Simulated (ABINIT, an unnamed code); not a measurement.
# Converging GW for Sr2TaGaO6 (I4/m) in ABINIT

What does each rung of G0W0 on Sr2TaGaO6 (I4/m) cost, and what does it buy?

Method: LDA and many-body steps on it, plane waves, in ABINIT 10.8.3.

## 1. The starting structure

It takes space group I4/m (No. 87, tetragonal). The conventional cell has a = 5.575 Å, b = 5.575 Å, c = 7.895 Å, α = 90.00°, β = 90.00°, γ = 90.00°. Nearest to Sr lie 12 O at 2.70 to 2.89 Å. Nearest to Ta lie 6 O at 1.97 to 1.98 Å. Nearest to Ga lie 6 O at 1.97 to 1.98 Å. O has 1 Ga at 1.97 Å and 1 Ta at 1.97 Å and 4 Sr at 2.79 Å nearest. Nearest to O lie 1 Ga at 1.98 Å and 1 Ta at 1.98 Å and 4 Sr at 2.70 to 2.89 Å. Farther neighbours and most contacts between anions are not listed.

The cell and positions come from the Crystallography Open Database and are kept as given unless a step says otherwise. Spin-orbit coupling is left out unless a step names it.

## 2. Empty states on the mesh, 2×2×2 mesh, 275 bands

This step: ABINIT 10.8.3; DFT, LDA, plane waves, norm-conserving pseudopotentials.

The sums over transitions need many empty states on a uniform mesh; this step solves for them.

Input file run.abi:

```
acell 3*1.0 Angstrom
rprim 
  -2.787695000000 2.787695000000 3.947450000000
  2.787695000000 -2.787695000000 3.947450000000
  2.787695000000 2.787695000000 -3.947450000000
ntypat 4
znucl 38 73 31 8
natom 10
typat 1 1 2 3 4 4 4 4 4 4
xred 
  0.750000000000 0.250000000000 0.500000000000
  0.250000000000 0.750000000000 0.500000000000
  0.500000000000 0.500000000000 0.000000000000
  0.000000000000 0.000000000000 0.000000000000
  0.249900000000 0.249900000000 0.000000000000
  0.750100000000 0.750100000000 0.000000000000
  0.232700000000 0.267100000000 0.499800000000
  0.267100000000 0.767300000000 0.034400000000
  0.767300000000 0.732900000000 0.500200000000
  0.732900000000 0.232700000000 0.965600000000
pp_dirpath "pseudos"
pseudos "Sr.upf, Ta.upf, Ga.upf, O.upf"
ecut 62
ngkpt 2 2 2
nshiftk 1
shiftk 0 0 0
kptopt 1
chksymbreak 0
iscf -2
irdden 1
istwfk *1
nband 275
nbdbuf 24
tolwfr 1e-09
nstep 60
prtvol 0
indata_prefix "in"
outdata_prefix "out"
tmpdata_prefix "tmp"
```

Command:

```console
OMP_NUM_THREADS=4 mpirun -n 4 abinit run.abi > log
```

Numbers of over 12 decimals in the logs are rounded to 6 here.

The log of the run:

```text
.Version 10.8.3 of ABINIT. v10.8.2 released Aug 2026.

 Symmetries : space group I4/m (# 87); Bravais tI (body-center tetrag.)
[... echo of the input left out ...]
== DATASET  1 ==================================================================
-   mpi_nproc: 4, omp_nthreads: 4 (-1 if OMP is not activated)

--- !DatasetInfo
iteration_state: {dtset: 1, }
dimensions: {natom: 10, nkpt: 4, mband: 275, nsppol: 1, nspinor: 1, nspden: 1, mpw: 19339, }
cutoff_energies: {ecut:  62.0, pawecutdg:  -1.0, }
[...]
2.91637    2.92102    2.92102    2.93710    2.94046    2.95740    2.95962    2.96388
   2.96388    2.96691    2.97313    3.02203    3.03291    3.03963    3.04140    3.04791
   3.06260    3.06350    3.06577
 prteigrs : prtvol=0 or 1, do not print more k-points.

== END DATASET(S) ==============================================================
================================================================================

 -outvars: echo values of variables after computation  --------
            nband         275
             nkpt           4
          spgroup          87
 [... the other variables as echoed above ...]

 Calculation completed.
```

Run time: 2.3 min. Hardware: 4 MPI ranks of Arm Neoverse V2, shared host; peak memory 0.89 GiB.

This step gave:

```
gap                                                           : 3.980 eV
k of the valence top                                          : 0, 0, 0
k of the conduction bottom                                    : 0, 0, 0
least direct gap                                              : 3.980 eV
k points computed                                             : 4
lowest point of the top converged band, above the valence top : 71.0517 eV
```

On this mesh the gap is 3.980 eV.

The density comes from a self-consistent run that is not shown.

## 3. Screening, 2×2×2 mesh, 76 bands, screening to 62.6 eV

The RPA dielectric matrix is built and inverted for each q.

This step: RPA screening on LDA, plane waves, norm-conserving pseudopotentials.

run.abi, as its differences from that of step 2:

```diff
@@ -28,10 +28,11 @@
 chksymbreak 0
-iscf -2
-irdden 1
 istwfk *1
-nband 275
-nbdbuf 24
-tolwfr 1e-09
-nstep 60
-prtvol 0
+occopt 1
+irdwfk 1
+optdriver 3
+nband 76
+ecuteps 2.3
+inclvkb 2
+awtr 1
+symchi 1
 indata_prefix "in"
```

Command:

```console
OMP_NUM_THREADS=1 mpirun -n 16 abinit run.abi > log
```

The log of the run:

```text
.Version 10.8.3 of ABINIT. v10.8.2 released Aug 2026.

 Symmetries : space group I4/m (# 87); Bravais tI (body-center tetrag.)
[... echo of the input left out ...]
== DATASET  1 ==================================================================
-   mpi_nproc: 16, omp_nthreads: 1 (-1 if OMP is not activated)

--- !DatasetInfo
iteration_state: {dtset: 1, }
dimensions: {natom: 10, nkpt: 4, mband: 76, nsppol: 1, nspinor: 1, nspden: 1, mpw: 19339, }
cutoff_energies: {ecut:  62.0, pawecutdg:  -1.0, }
electrons: {nelect:   1.04000000E+02, charge:   0.00000000E+00, occopt:   1.00000000E+00, tsmear:   1.00000000E-02, }

 SCREENING: Calculation of the susceptibility and dielectric matrices

 Based on a program developped by R.W. Godby, V. Olevano, G. Onida, and L. Reining.
 Incorporated in ABINIT by V. Olevano, G.-M. Rignanese, and M. Torrent.
.Using double precision arithmetic ; gwpc =  8

[... cell and pseudopotentials left out ...]
--------------------------------------------------------------------------------

 ==== K-mesh for the wavefunctions ====
 Number of points in the irreducible wedge :     4
[... list of points left out ...]
 Together with  8 symmetry operations and time-reversal symmetry
 yields     8 points in the full Brillouin Zone.

 ==== Q-mesh for the screening function ====
 Number of points in the irreducible wedge :     4
[... list of points left out ...]
 Together with  8 symmetry operations and time-reversal symmetry
 yields     8 points in the full Brillouin Zone.

 setmesh: FFT mesh size selected  =    72x   72x   72
          total number of points  =       373248

 vcoul_init : cutoff-mode = AUXILIARY_FUNCTION
 q-points for optical limit:   1
     1)      0.000010    0.000020    0.000030

- screening: taking advantage of time-reversal symmetry
- Maximum band index for partially occupied states nbvw = 52
- Remaining bands to be divided among processors   nbcw = 24
- Number of bands treated by each node ~1

 Number of electrons calculated from density =  104.0000; Expected =  104.0000
 average of density, n =  0.125594
 r_s =    1.2387
 omega_plasma =   34.1854 [eV]

 calculating chi0 at frequencies [eV] :
  1    0.000000E+00    0.000000E+00
  2    0.000000E+00    3.418538E+01

--------------------------------------------------------------------------------
  q-point number  1        q = ( 0.000000, 0.000000, 0.000000) [r.l.u.]
--------------------------------------------------------------------------------
[... chi0 elements left out ...]
 For q-point:  0.000010 0.000020 0.000030
  dielectric constant =   4.7977
  dielectric constant without local fields =   5.1535

  Average fulfillment of the sum rule on Im[epsilon] for q-point    1 :     16.52  [%]
[... wings left out ...]
  q-point number  2        q = ( 0.500000, 0.000000, 0.000000) [r.l.u.]
--------------------------------------------------------------------------------
[... chi0 elements left out ...]
  Average fulfillment of the sum rule on Im[epsilon] for q-point    2 :     22.85  [%]

 [... 2 further q-points ...]
```

Run time: 30 s. Hardware: 16 MPI ranks; peak memory 24 GiB.

Numbers from this step:

* ε∞ with local fields, on this mesh, along the program's q direction: 4.798
* the same without local fields: 5.154
* plasma frequency: 34.19 eV
* plane waves in the screening matrix: 137

Local fields lower ε∞ by 7 %. On a Γ-centred mesh this coarse the value itself is usually too large, while a short band sum pulls it down.

## 4. 76 bands, 62.6 eV

The self-energy is evaluated for the states that the input lists, and the levels follow from it, in one-shot runs by the linearised quasiparticle equation.

This step: G0W0 on LDA, plane waves, norm-conserving pseudopotentials.

run.abi, as its differences from that of step 3:

```diff
@@ -31,8 +31,15 @@
 irdwfk 1
-optdriver 3
+optdriver 4
 nband 76
+gwcalctyp 0
+ecutsigx 62
+symsigma 1
+nkptgw 1
+kptgw 
+  0.0000000000 0.0000000000 0.0000000000
+bdgw 
+  51 54
 ecuteps 2.3
-inclvkb 2
-awtr 1
-symchi 1
+irdscr 1
+ppmodel 1
 indata_prefix "in"
```

The log of the run:

```text
.Version 10.8.3 of ABINIT. v10.8.2 released Aug 2026.

 Symmetries : space group I4/m (# 87); Bravais tI (body-center tetrag.)
[... echo of the input left out ...]
== DATASET  1 ==================================================================
-   mpi_nproc: 16, omp_nthreads: 1 (-1 if OMP is not activated)

--- !DatasetInfo
iteration_state: {dtset: 1, }
dimensions: {natom: 10, nkpt: 4, mband: 76, nsppol: 1, nspinor: 1, nspden: 1, mpw: 19339, }
cutoff_energies: {ecut:  62.0, pawecutdg:  -1.0, }
electrons: {nelect:   1.04000000E+02, charge:   0.00000000E+00, occopt:   1.00000000E+00, tsmear:   1.00000000E-02, }

 SIGMA: Calculation of the GW corrections

 Based on a program developped by R.W. Godby, V. Olevano, G. Onida, and L. Reining.
 Incorporated in ABINIT by V. Olevano, G.-M. Rignanese, and M. Torrent.
.Using double precision arithmetic ; gwpc =  8

[... cell and pseudopotentials left out ...]
--------------------------------------------------------------------------------

 ==== K-mesh for the wavefunctions ====
 Number of points in the irreducible wedge :     4
[... list of points left out ...]
 Together with  8 symmetry operations and time-reversal symmetry
 yields     8 points in the full Brillouin Zone.

 ==== Q-mesh for screening function ====
 Number of points in the irreducible wedge :     4
[... list of points left out ...]
 Together with  8 symmetry operations and time-reversal symmetry
 yields     8 points in the full Brillouin Zone.

 vcoul_init : cutoff-mode = AUXILIARY_FUNCTION
 q-points for optical limit:   1
     1)      0.000010    0.000020    0.000030
 setmesh: FFT mesh size selected  =   120x  120x  120
          total number of points  =      1728000

 Number of electrons calculated from density =  104.0000; Expected =  104.0000
 average of density, n =  0.125594
 r_s =    1.2387
 omega_plasma =   34.1854 [eV]

 === KS Band Gaps ===
  >>>> For spin  1
   Minimum direct gap =   3.9803 [eV], located at k-point      :   0.0000  0.0000  0.0000
   Fundamental gap    =   3.9803 [eV], Top of valence bands at :   0.0000  0.0000  0.0000
                                       Bottom of conduction at :   0.0000  0.0000  0.0000
 SIGMA fundamental parameters:
 PLASMON POLE MODEL  1
 number of plane-waves for SigmaX                19339
 number of plane-waves for SigmaC and W            137
 number of plane-waves for wavefunctions         19339
 number of bands                                    76
 number of independent spin polarizations            1
 number of spinorial components                      1
 number of k-points in IBZ                           4
 number of q-points in IBZ                           4
 number of symmetry operations                       8
 number of k-points in BZ                            8
 number of q-points in BZ                            8
 number of frequencies for dSigma/dE                 9
 frequency step for dSigma/dE [eV]                0.25
 number of omega for Sigma on real axis              0
 max omega for Sigma on real axis  [eV]           0.00
 zcut for avoiding poles [eV]                     0.10

 EPSILON^-1 parameters (SCR file):
 dimension of the eps^-1 matrix on file            137
 dimension of the eps^-1 matrix used               137
 number of plane-waves for wavefunctions         19339
 number of bands                                    76
 number of q-points in IBZ                           4
 number of frequencies                               2
 number of real frequencies                          1
 number of imag frequencies                          1

 matrix elements of self-energy operator (all in [eV])

 Perturbative Calculation

--- !SelfEnergy_ee
iteration_state: {dtset: 1, }
kpoint     : [   0.000,    0.000,    0.000, ]
spin       : 1
KS_gap     :    3.980
QP_gap     :    5.993
Delta_QP_KS:    2.012
data: !SigmaeeData |
     Band     E0 <VxcDFT>   SigX SigC(E0)      Z dSigC/dE  Sig(E)    E-E0       E
       51   6.480 -19.904 -24.670   4.941   0.786  -0.273 -19.766   0.138   6.618
       52   6.480 -19.904 -24.670   4.941   0.786  -0.273 -19.766   0.138   6.618
       53  10.460 -17.219 -12.351  -2.308   0.840  -0.191 -15.069   2.150  12.610
       54  10.460 -17.219 -12.351  -2.308   0.840  -0.191 -15.069   2.150  12.610

== END DATASET(S) ==============================================================
================================================================================

 -outvars: echo values of variables after computation  --------
           etotal      0.0000000000E+00
            nband          76
             nkpt           4
          spgroup          87
 [... the other variables as echoed above ...]

 Calculation completed.
```

Wall time 9.1 s (16 MPI ranks); peak memory 11 GiB.

This step gave:

- G0W0 gap on the points computed: 5.992 eV
- starting gap on the mesh: 3.980 eV
- k of the valence top: 0, 0, 0
- k of the conduction bottom: 0, 0, 0
- Z at the valence top: 0.786
- Z at the conduction bottom: 0.84
- least direct G0W0 gap on the computed points: 5.992 eV

The gap on the mesh goes from 3.98 eV to 5.99 eV, a correction of +2.01 eV.

## 5. Screening, 2×2×2 mesh, 133 bands, screening to 114.3 eV

This step: RPA screening on LDA, plane waves, norm-conserving pseudopotentials.

run.abi, as its differences from that of step 4:

```diff
@@ -31,15 +31,8 @@
 irdwfk 1
-optdriver 4
-nband 76
-gwcalctyp 0
-ecutsigx 62
-symsigma 1
-nkptgw 1
-kptgw 
-  0.0000000000 0.0000000000 0.0000000000
-bdgw 
-  51 54
-ecuteps 2.3
-irdscr 1
-ppmodel 1
+optdriver 3
+nband 133
+ecuteps 4.2
+inclvkb 2
+awtr 1
+symchi 1
 indata_prefix "in"
```

The log of the run:

```text
.Version 10.8.3 of ABINIT. v10.8.2 released Aug 2026.

 Symmetries : space group I4/m (# 87); Bravais tI (body-center tetrag.)
[... echo of the input left out ...]
== DATASET  1 ==================================================================
-   mpi_nproc: 16, omp_nthreads: 1 (-1 if OMP is not activated)

--- !DatasetInfo
iteration_state: {dtset: 1, }
dimensions: {natom: 10, nkpt: 4, mband: 133, nsppol: 1, nspinor: 1, nspden: 1, mpw: 19339, }
cutoff_energies: {ecut:  62.0, pawecutdg:  -1.0, }
electrons: {nelect:   1.04000000E+02, charge:   0.00000000E+00, occopt:   1.00000000E+00, tsmear:   1.00000000E-02, }

 SCREENING: Calculation of the susceptibility and dielectric matrices

 Based on a program developped by R.W. Godby, V. Olevano, G. Onida, and L. Reining.
 Incorporated in ABINIT by V. Olevano, G.-M. Rignanese, and M. Torrent.
.Using double precision arithmetic ; gwpc =  8

[... cell and pseudopotentials left out ...]
--------------------------------------------------------------------------------

 ==== K-mesh for the wavefunctions ====
 Number of points in the irreducible wedge :     4
[... list of points left out ...]
 Together with  8 symmetry operations and time-reversal symmetry
 yields     8 points in the full Brillouin Zone.

 ==== Q-mesh for the screening function ====
 Number of points in the irreducible wedge :     4
[... list of points left out ...]
 Together with  8 symmetry operations and time-reversal symmetry
 yields     8 points in the full Brillouin Zone.

 setmesh: FFT mesh size selected  =    72x   72x   72
          total number of points  =       373248

 vcoul_init : cutoff-mode = AUXILIARY_FUNCTION
 q-points for optical limit:   1
     1)      0.000010    0.000020    0.000030

- screening: taking advantage of time-reversal symmetry
- Maximum band index for partially occupied states nbvw = 52
- Remaining bands to be divided among processors   nbcw = 81
- Number of bands treated by each node ~5

 Number of electrons calculated from density =  104.0000; Expected =  104.0000
 average of density, n =  0.125594
 r_s =    1.2387
 omega_plasma =   34.1854 [eV]

 calculating chi0 at frequencies [eV] :
  1    0.000000E+00    0.000000E+00
  2    0.000000E+00    3.418538E+01

--------------------------------------------------------------------------------
  q-point number  1        q = ( 0.000000, 0.000000, 0.000000) [r.l.u.]
--------------------------------------------------------------------------------
[... chi0 elements left out ...]
 For q-point:  0.000010 0.000020 0.000030
  dielectric constant =   4.9879
  dielectric constant without local fields =   5.5096

  Average fulfillment of the sum rule on Im[epsilon] for q-point    1 :     35.55  [%]
[... wings left out ...]
  q-point number  2        q = ( 0.500000, 0.000000, 0.000000) [r.l.u.]
--------------------------------------------------------------------------------
[... chi0 elements left out ...]
  Average fulfillment of the sum rule on Im[epsilon] for q-point    2 :     41.41  [%]

 [... 2 further q-points ...]
```

The job ended after 80 s (16 MPI ranks; peak memory 29 GiB; 21 min of CPU time).

This step gave:

```yaml
eps_infinity_with_local_fields_on_this_mesh_along_the_program_s_q_direction: 4.988
the_same_without_local_fields: 5.510
plasma_frequency: 34.19 eV
plane_waves_in_the_screening_matrix: 331
```

(Part 1 of 2 ends here.)

[Paths, hosts, dates, memory and timing lines, banners, echoed tables and standing remarks are left out of the program output.]

[Logs are printed without paths, hosts, clocks, repeated set-up lines and the standing remarks that a program may print on its own settings, such as how far it seeks lower states.]

[Runs of the session that timed out or met a known fault of the program may be left out.]

[Hosts, paths, dates, database ids (printed as entryN), source tags and the programs' standing remarks are cut or masked in the printed files.]

[G0W0 gaps are taken among the corrected bands and points alone; a level outside them can change the order at an edge.]

[Where the unnamed code stands beside ABINIT at settings called matched, ABINIT's density can come from a denser mesh and the files from another edition; pairs whose starting gaps differed by over 0.03 eV were left out, so agreement reads better than it is.]
